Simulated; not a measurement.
Entries from a set of simulations; values are calculated unless marked as measured.

### Lattice dynamics of TaCuN2 (R-3m)

Symmetry: R-3m, No. 166, trigonal system. Conventional cell: a = 3.122 Å, b = 3.122 Å, c = 17.342 Å, α = 90.00°, β = 90.00°, γ = 120.00°. Ta has 6 N at 2.09 Å nearest. Cu has 2 N at 1.83 Å nearest. N has 1 Cu at 1.83 Å and 3 Ta at 2.09 Å nearest. Farther neighbours and most contacts between anions are not listed.

```
method                                                  : DFT PBEsol, scalar-relativistic, plane waves, PAW
program                                                 : unnamed code
settings of one run                                     : cutoff 420 eV, 12×12×12 k-mesh, fixed occupations
cost                                                    : 1 run, 14 min in all on 4 threads of Arm Neoverse N1, shared host (the runs of this entry)
notes                                                   : The program’s warnings: field response mesh resolution. With the field response the log warns that the k mesh is coarse for the force constants too, so the frequencies may not be converged. Spin-orbit coupling is left out, which can matter for the heavy elements here. These are harmonic frequencies at zero temperature: anharmonic shifts, linewidths and thermal expansion are left out.
space group (within 0.01 Å)                             : R-3m
volume per atom                                         : 12.2 Å³
gap on the k-mesh                                       : 0.374 eV
highest optical mode at the zone centre (no LO-TO term) : 790 cm⁻¹
top of the zone-centre spectrum with the field          : 790 cm⁻¹
lowest optical zone-centre mode                         : 70.5 cm⁻¹
mean high-frequency dielectric constant                 : 16.5
mean static dielectric constant                         : 99.0
largest Born charge (third of the trace)                : 7.79 e
imaginary modes at Γ (the only wavevector solved)       : none
```

The structure is stable against zone-centre distortions, since no mode there is imaginary; other wavevectors were not solved, so zone-boundary instabilities are untested. Without the field, the optical modes at Γ span 71 to 790 cm⁻¹.

[Logs are printed without paths, hosts, clocks, repeated set-up lines and the standing remarks that a program may print on its own settings, such as how far it seeks lower states.]

[Hosts, paths, dates, database ids (printed as entryN), source tags and the programs' standing remarks are cut or masked in the printed files.]
